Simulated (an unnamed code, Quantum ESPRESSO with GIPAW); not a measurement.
# Shieldings and field gradients in LiH2N

What would the 7Li NMR spectrum of LiH2N look like, and which site gives which line?

Method: DFT, PBEsol, plane-wave PAW (pslibrary 1.0.0 recipes), scalar-relativistic, GIPAW; a patched development version of the program, in Quantum ESPRESSO with GIPAW 8.0dev (patched build).

**1. The starting structure**

Symmetry: P-42_1m, No. 113, tetragonal system. Conventional cell: a = 3.550 Å, b = 3.550 Å, c = 4.748 Å, α = 90.00°, β = 90.00°, γ = 90.00°. Nearest to N lie 2 H at 1.04 Å and 4 Li at 2.07 Å. Nearest to Li lie 4 N at 2.07 Å. H has 1 N at 1.04 Å nearest. Farther neighbours and most contacts between anions are not listed.

The cell is a computed entry of the Materials Project; it need not be the form that is stable at ambient conditions.

This structure had its atoms relaxed beforehand (DFT, PBEsol, plane-wave PAW, default files (PAW set soft_2), scalar-relativistic, the unnamed code), starting from the database entry, since shieldings follow bond lengths closely.

**2. Self-consistent run**

The shielding is a linear response of the occupied states, which this run provides. It is converged far beyond what an energy needs, since the response uses the wavefunctions themselves. No empty states are asked for: the response is solved without them. The mesh has a spacing of 0.36 Å⁻¹ at most. The PAW files were made with ld1.x from the pslibrary 1.0.0 recipes, with GIPAW reconstruction switched on.

scf.in

```
&control
  calculation = 'scf'
  prefix = 'x'
  outdir = './tmp/'
  pseudo_dir = './'
/
&system
  ibrav = 0
  nat = 8
  ntyp = 3
  ecutwfc = 55
  ecutrho = 340
  nbnd = 10
/
&electrons
  conv_thr = 1.0d-10
  mixing_beta = 0.7
  electron_maxstep = 100
/
ATOMIC_SPECIES
  N 14.007 N.pbesol-n-kjpaw_psl.1.0.0-gipaw.UPF
  Li 6.940 Li.pbesol-sl-kjpaw_psl.1.0.0-gipaw.UPF
  H 1.008 H.pbesol-kjpaw_psl.1.0.0-gipaw.UPF
CELL_PARAMETERS angstrom
  3.54962964 0.00000000 0.00000000
  0.00000000 3.54962964 0.00000000
  0.00000000 0.00000000 4.74771775
ATOMIC_POSITIONS crystal
  N 0.50000000 0.00000000 0.22490221
  N 0.00000000 0.50000000 0.77509779
  Li 0.00000000 0.00000000 0.00000000
  Li 0.50000000 0.50000000 0.00000000
  H 0.65696169 0.84303831 0.36629963
  H 0.84303831 0.34303831 0.63370037
  H 0.34303831 0.15696169 0.36629963
  H 0.15696169 0.65696169 0.63370037
K_POINTS automatic
  5 5 4 0 0 0
```

Launch:

```sh
$ mpirun -np 4 pw.x -nk 4 -in scf.in > scf.out
```

Log:

```text
[...]
as large as its charge; the limit is 4.5
     Functions over the limit replaced by smooth ones with the moment of the charge, as mend_augmentation asks: 2
     This moves results (see INPUT_PW). Waves and levels in the save fit builds from 8.0dev_s219 on
     using ibrav=0 with symmetry is DISCOURAGED, use correct ibrav instead

     bravais-lattice index     =            0
     lattice parameter (alat)  =       6.7078  a.u.
     unit-cell volume          =     403.6896 (a.u.)^3
     number of atoms/cell      =            8
     number of atomic types    =            3
     number of electrons       =        20.00
     number of Kohn-Sham states=           10
     kinetic-energy cutoff     =      55.0000  Ry
     charge density cutoff     =     340.0000  Ry
     scf convergence threshold =      1.0E-10
     mixing beta               =       0.7000
     number of iterations used =            8  plain     mixing
     Exchange-correlation= SLA-PW-PSX-PSC
                           (   1   4  10   8   0   0   0)
[...]
N                 5.00    14.00700     N ( 1.00)
     Li                3.00     6.94000     Li( 1.00)
     H                 1.00     1.00800     H ( 1.00)

      8 Sym. Ops. (no inversion) found ( 4 have fractional translation)
[...]
number of k points=    18
[...]
Dense  grid:    42821 G-vectors     FFT dimensions: (  40,  40,  54)

     Smooth grid:    22275 G-vectors     FFT dimensions: (  32,  32,  45)

     Check: negative core charge=   -0.000006

     Initial potential from superposition of free atoms

     starting charge      19.9903, renormalised to      20.0000
     Starting wfcs are   22 randomized atomic wfcs

     Self-consistent Calculation

     iteration #  1     ecut=    55.00 Ry     beta= 0.70
     Davidson diagonalization with overlap
     ethr =  1.00E-02,  avg # of iterations =  2.0

     total energy              =     -89.67723642 Ry
     estimated scf accuracy    <       1.49826325 Ry

     iteration #  2     ecut=    55.00 Ry     beta= 0.70
     Davidson diagonalization with overlap
     ethr =  7.49E-03,  avg # of iterations =  2.6

     total energy              =     -90.11887071 Ry
     estimated scf accuracy    <       1.34569232 Ry

     iteration #  3     ecut=    55.00 Ry     beta= 0.70
     Davidson diagonalization with overlap
     ethr =  6.73E-03,  avg # of iterations =  2.0

     total energy              =     -90.33999053 Ry
     estimated scf accuracy    <       0.01467691 Ry

[...]
total energy              =     -90.35000146 Ry
[...]
iteration # 15     ecut=    55.00 Ry     beta= 0.70
     Davidson diagonalization with overlap
     ethr =  6.05E-12,  avg # of iterations =  2.3

     total energy              =     -90.35000146 Ry
     estimated scf accuracy    <          1.8E-10 Ry

     iteration # 16     ecut=    55.00 Ry     beta= 0.70
     Davidson diagonalization with overlap
     ethr =  8.91E-13,  avg # of iterations =  3.2

     End of self-consistent calculation
     [one-electron energies left out]

!    total energy              =     -90.35000146 Ry
     total all-electron energy =      -252.978513 Ry
     estimated scf accuracy    <          1.2E-12 Ry

     The total energy is the sum of the following terms:
     one-electron contribution =     -37.15199609 Ry
     hartree contribution      =      22.80762777 Ry
     xc contribution           =     -21.38880658 Ry
     ewald contribution        =     -39.57574110 Ry
     one-center paw contrib.   =     -15.04108546 Ry

     convergence has been achieved in  16 iterations
[...]
JOB DONE.
```

It took 5.3 s on 4 MPI ranks of Arm Neoverse V2, shared host; peak memory 0.3 GiB; 21 s of CPU time.

It converged in 16 cycles to an estimated accuracy of 1e-12 Ry, on 18 irreducible k-points.

**3. Shieldings**

A uniform field breaks periodicity, so gipaw.x applies it as a wave of small q and takes the limit. It solves for the first-order states, builds the induced current and gets the field at each nucleus by Biot–Savart; the PAW spheres add what the smooth waves miss near the nuclei. pawproj makes the reconstruction use the PAW data sets' own projectors.

nmr.in

```
&inputgipaw
  job = 'nmr'
  prefix = 'x'
  tmp_dir = './tmp/'
  restart_mode = 'from_scratch'
  verbosity = 'low'
  q_gipaw = 0.01
  spline_ps = .true.
  conv_threshold = 1.0d-14
  use_nmr_macroscopic_shape = .false.
  pawproj(1) = .true.
  pawproj(2) = .true.
  pawproj(3) = .true.
/
```

Launch:

```sh
$ mpirun -np 4 gipaw.x -in nmr.in > nmr.out
```

Log:

```text
[banner, memory and clock lines left out]
[a note of our patched build left out]

     Parallelizing q-star over 1 images

     IMPORTANT: XC functional enforced from input :
     Exchange-correlation= PBESOL
                           (   1   4  10   8   0   0   0)
     Any further DFT definition will be discarded
     Please, verify this is what you really want

     In N.pbesol-n-kjpaw_psl.1.0.0-gipaw.UPF the largest augmentation function (projectors 1 and 4, L = 1) is 9.4 times
     as large as its charge; the limit is 4.5
     Functions over the limit replaced by smooth ones with the moment of the charge, as in the saved run: 2

     Check: negative core charge=   -0.000006
[...]
projs nearly linearly dependent: l=0  n1,n2= 1, 2  s=  0.99970544
[...]
alpha_pv=     85.6531 eV

     spline_ps is .false., expect some extrapolation errors

     q-space interpolation up to    66.00 Rydberg

     GIPAW job: nmr
     NMR macroscopic correction: no
[...]
Computing the magnetic susceptibility     isolve=0    ethr=  0.1000E-13
     Starting from scratch
     k-point #    1 of    18      pool #  1    cpu time:       0.4
[...]
End of magnetic susceptibility calculation

     f-sum rule (1st term):
           -17.4053          0.0000          0.0000
             0.0000        -17.4053          0.0000
             0.0000          0.0000        -17.3897

     f-sum rule (2nd term):
            -0.1521          0.0000          0.0000
             0.0000         -0.1521          0.0000
             0.0000          0.0000         -0.1640

     f-sum rule (should be   -17.5532):
           -17.5573          0.0000          0.0000
             0.0000        -17.5573          0.0000
             0.0000          0.0000        -17.5537

[... susceptibilities left out ...]
     Contributions to the NMR chemical shifts: -------------------------------

     Macroscopic shape contribution in ppm:                    0.00
             0.0000          0.0000          0.0000
             0.0000          0.0000          0.0000
             0.0000          0.0000          0.0000

     Core contribution in ppm:

     Atom  1  N   pos: (  0.500000  0.000000  0.300812)  core sigma:         235.22
     Atom  2  N   pos: (  0.000000  0.500000  1.036713)  core sigma:         235.22
     Atom  3  Li  pos: (  0.000000  0.000000  0.000000)  core sigma:           0.00
     Atom  4  Li  pos: (  0.500000  0.500000  0.000000)  core sigma:           0.00
     Atom  5  H   pos: (  0.656962  0.843038  0.489935)  core sigma:           0.00
     Atom  6  H   pos: (  0.843038  0.343038  0.847590)  core sigma:           0.00
     Atom  7  H   pos: (  0.343038  0.156962  0.489935)  core sigma:           0.00
     Atom  8  H   pos: (  0.156962  0.656962  0.847590)  core sigma:           0.00

     Bare contribution in ppm:

     Atom  1  N   pos: (  0.500000  0.000000  0.300812)  bare sigma:          41.98
[...]
Atom  2  N   pos: (  0.000000  0.500000  1.036713)  bare sigma:          41.98
[...]
Atom  3  Li  pos: (  0.000000  0.000000  0.000000)  bare sigma:          12.55
[...]
Atom  4  Li  pos: (  0.500000  0.500000  0.000000)  bare sigma:          12.55
[...]
Atom  5  H   pos: (  0.656962  0.843038  0.489935)  bare sigma:          22.05
[...]
Atom  6  H   pos: (  0.843038  0.343038  0.847590)  bare sigma:          22.05
[...]
Atom  7  H   pos: (  0.343038  0.156962  0.489935)  bare sigma:          22.05
[...]
Atom  8  H   pos: (  0.156962  0.656962  0.847590)  bare sigma:          22.05
[...]
Diamagnetic contribution in ppm:

     Atom  1  N   pos: (  0.500000  0.000000  0.300812)  dia sigma:           6.83
[...]
Atom  2  N   pos: (  0.000000  0.500000  1.036713)  dia sigma:           6.83
[...]
Atom  3  Li  pos: (  0.000000  0.000000  0.000000)  dia sigma:          69.00
[...]
Atom  4  Li  pos: (  0.500000  0.500000  0.000000)  dia sigma:          69.00
[...]
Atom  5  H   pos: (  0.656962  0.843038  0.489935)  dia sigma:           1.05
[...]
Atom  6  H   pos: (  0.843038  0.343038  0.847590)  dia sigma:           1.05
[...]
Atom  7  H   pos: (  0.343038  0.156962  0.489935)  dia sigma:           1.05
[...]
Atom  8  H   pos: (  0.156962  0.656962  0.847590)  dia sigma:           1.05
[...]
Paramagnetic contribution in ppm:

     Atom  1  N   pos: (  0.500000  0.000000  0.300812)  para sigma:         -27.61
[...]
Atom  2  N   pos: (  0.000000  0.500000  1.036713)  para sigma:         -27.61
[...]
Atom  3  Li  pos: (  0.000000  0.000000  0.000000)  para sigma:          -2.70
[...]
Atom  4  Li  pos: (  0.500000  0.500000  0.000000)  para sigma:          -2.70
[...]
Atom  5  H   pos: (  0.656962  0.843038  0.489935)  para sigma:           0.00
[...]
Atom  6  H   pos: (  0.843038  0.343038  0.847590)  para sigma:           0.00
[...]
Atom  7  H   pos: (  0.343038  0.156962  0.489935)  para sigma:           0.00
[...]
Atom  8  H   pos: (  0.156962  0.656962  0.847590)  para sigma:           0.00
[...]
Paramagnetic US occ-occ contribution in ppm:

     Atom  1  N   pos: (  0.500000  0.000000  0.300812)  para_oo sigma:          -0.30
[...]
Atom  2  N   pos: (  0.000000  0.500000  1.036713)  para_oo sigma:          -0.30
[...]
Atom  3  Li  pos: (  0.000000  0.000000  0.000000)  para_oo sigma:          -0.01
[...]
Atom  4  Li  pos: (  0.500000  0.500000  0.000000)  para_oo sigma:          -0.01
[...]
Atom  5  H   pos: (  0.656962  0.843038  0.489935)  para_oo sigma:           0.00
[...]
Atom  6  H   pos: (  0.843038  0.343038  0.847590)  para_oo sigma:           0.00
[...]
Atom  7  H   pos: (  0.343038  0.156962  0.489935)  para_oo sigma:           0.00
[...]
Atom  8  H   pos: (  0.156962  0.656962  0.847590)  para_oo sigma:           0.00
[...]
Paramagnetic US L_R Q_R contribution in ppm:

     Atom  1  N   pos: (  0.500000  0.000000  0.300812)  para_lq sigma:         -51.94
[...]
Atom  2  N   pos: (  0.000000  0.500000  1.036713)  para_lq sigma:         -51.94
[...]
Atom  3  Li  pos: (  0.000000  0.000000  0.000000)  para_lq sigma:          -0.20
[...]
Atom  4  Li  pos: (  0.500000  0.500000  0.000000)  para_lq sigma:          -0.20
[...]
Atom  5  H   pos: (  0.656962  0.843038  0.489935)  para_lq sigma:           0.00
[...]
Atom  6  H   pos: (  0.843038  0.343038  0.847590)  para_lq sigma:           0.00
[...]
Atom  7  H   pos: (  0.343038  0.156962  0.489935)  para_lq sigma:           0.00
[...]
Atom  8  H   pos: (  0.156962  0.656962  0.847590)  para_lq sigma:           0.00
[...]
Total NMR chemical shifts in ppm: ---------------------------------------
     (adopting the Simpson convention for anisotropy and asymmetry)-----------

     Atom  1  N   pos: (  0.500000  0.000000  0.300812)  Total sigma:         204.18
           207.2411         -3.7930          0.0000
            -3.7930        207.2411          0.0000
             0.0000          0.0000        198.0474

     N       1    anisotropy:     10.29    eta:    0.7876
[...]
Atom  2  N   pos: (  0.000000  0.500000  1.036713)  Total sigma:         204.18
[... its tensor is left out ...]
     Atom  3  Li  pos: (  0.000000  0.000000  0.000000)  Total sigma:          78.65
            78.8043          1.9892          0.0000
            -1.9892         78.8043         -0.0000
             0.0000         -0.0000         78.3373

     Li      3    anisotropy:     -0.47    eta:    0.0000
[...]
Atom  4  Li  pos: (  0.500000  0.500000  0.000000)  Total sigma:          78.65
[... its tensor is left out ...]
     Atom  5  H   pos: (  0.656962  0.843038  0.489935)  Total sigma:          23.10
            22.6433         -5.0151          4.2939
            -5.0151         22.6433         -4.2939
             5.4394         -5.4394         24.0229

     H       5    anisotropy:     14.78    eta:    0.1110
[...]
Atom  6  H   pos: (  0.843038  0.343038  0.847590)  Total sigma:          23.10
[... its tensor is left out ...]
     Atom  7  H   pos: (  0.343038  0.156962  0.489935)  Total sigma:          23.10
[... its tensor is left out ...]
     Atom  8  H   pos: (  0.156962  0.656962  0.847590)  Total sigma:          23.10
[... its tensor is left out ...]
```

The job ended after 44 s (4 MPI ranks; peak memory 0.25 GiB).

The f-sum rule is met to 0.0041 of 17.6 (0.02 %). Converged shieldings require that this miss be small, but a small miss does not prove them. This build smooths some augmentation functions of the files as it reads them, which, it says, moves results; by how much was not measured here.

From the symmetric part of each tensor, with principal values σ11 ≤ σ22 ≤ σ33: σ_iso is their mean, the span is σ33 − σ11 and the skew 3(σ_iso − σ22)/span. (gipaw.x prints an anisotropy in another convention.)

```csv
site,atom no.,atoms in cell,σ_iso (ppm),span (ppm),skew
N,1,2,204.2,13.0,0.17
Li,3,2,78.65,0.47,-1.00
H,5,4,23.10,15.33,0.86
```

The macroscopic shape term is switched off. For a spherical sample the valence susceptibility of this run would add about 8 ppm to every site, a rough estimate, since the susceptibility converges slowly and lacks part of the PAW terms. Differences within the crystal don't depend on it, but shieldings of different compounds can't be compared to better than a few ppm without it.

An axis of order three or more runs through Li, so two principal values coincide and the skew is ±1. In this run the largest span is that of H (site symmetry m), with principal values 17.63, 18.72 and 32.96 ppm. On H the most shielded direction lies along its short bond to N.

How the isotropic values are made up (ppm). The core part is that of the free atom's core; bare is the current of the smooth valence states; the last two are what the PAW spheres add to the diamagnetic and the paramagnetic current:

```csv
site,core,bare,"reconstruction, dia","reconstruction, para"
N,235.2,42.0,6.8,-79.9
Li,0.0,12.5,69.0,-2.9
H,0.0,22.1,1.0,0.0
```

(Continued in part 2 of 2.)

[Banner, clock, file and message-heading lines were taken out of the pw.x and gipaw.x logs.]

[Logs are printed without paths, hosts, clocks, repeated set-up lines and the standing remarks that a program may print on its own settings, such as how far it seeks lower states.]

[Hosts, paths, dates, database ids (printed as entryN), source tags and the programs' standing remarks are cut or masked in the printed files.]

[Where no reference line passes its bar on scatter, no shift is given, so a measured shift of this compound may stand uncompared.]
